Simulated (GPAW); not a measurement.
Two runs on Na2S (Fm-3m).

The database entry behind the starting cell differs from later determinations by our own check (about 0.15 % long), so it need not match the best structure at ambient conditions.

```xyz
3
Lattice="0.0000 3.2735 3.2735 3.2735 0.0000 3.2735 3.2735 3.2735 0.0000" Properties=species:S:1:pos:R:3 pbc="T T T"
Na    1.6367    1.6367    1.6367
Na    4.9102    4.9102    4.9102
S     0.0000    0.0000    0.0000
```

The cell and positions come from the Crystallography Open Database and are kept as given unless a step says otherwise.

The first (GPAW, G0W0 on PBE, PAW, 4×4×4 mesh, 113 bands, screening to 80 eV, Godby-Needs plasmon pole) moved the gap on the mesh from 2.49 eV to 4.02 eV.

**Question.** What gap does the second give (GPAW, G0W0 with rALDA vertex on PBE, PAW, 4×4×4 mesh, 52 bands, screening to 48 eV, Godby-Needs plasmon pole)?

4.05 eV, that is +0.03 eV from the first. 

These stock PAW sets were not made for GW.

In the G0W0 with rALDA vertex run levels were corrected at 1 k point alone, so a gap called «on the mesh» is the least over those, and an edge elsewhere would be missed.

Wall times in the study that this comes from, which may hold more runs than are used here (GPAW, PBE, Na2S, 3 atoms, k-mesh 4×4×4, cutoff 450 eV), all on 4 MPI ranks of Arm Neoverse V2, shared host:

| run | bands | screening cutoff | frequencies | wall time |
| --- | --- | --- | --- | --- |
| states at fixed density | 123 | – | – | 10 s |
| GW | 113 | 80 eV | plasmon pole | 78 s |
| GW | 52 | 48 eV | plasmon pole | 22 s |

Each time is that of one step. Some steps read the files of earlier runs, which need not all be listed here.

[Paths, hosts, dates, memory and timing lines, banners, echoed tables and standing remarks are left out of the program output.]

[Logs are printed without paths, hosts, clocks, repeated set-up lines and the standing remarks that a program may print on its own settings, such as how far it seeks lower states.]

[Runs of the session that timed out or met a known fault of the program may be left out.]

[Hosts, paths, dates, database ids (printed as entryN), source tags and the programs' standing remarks are cut or masked in the printed files.]
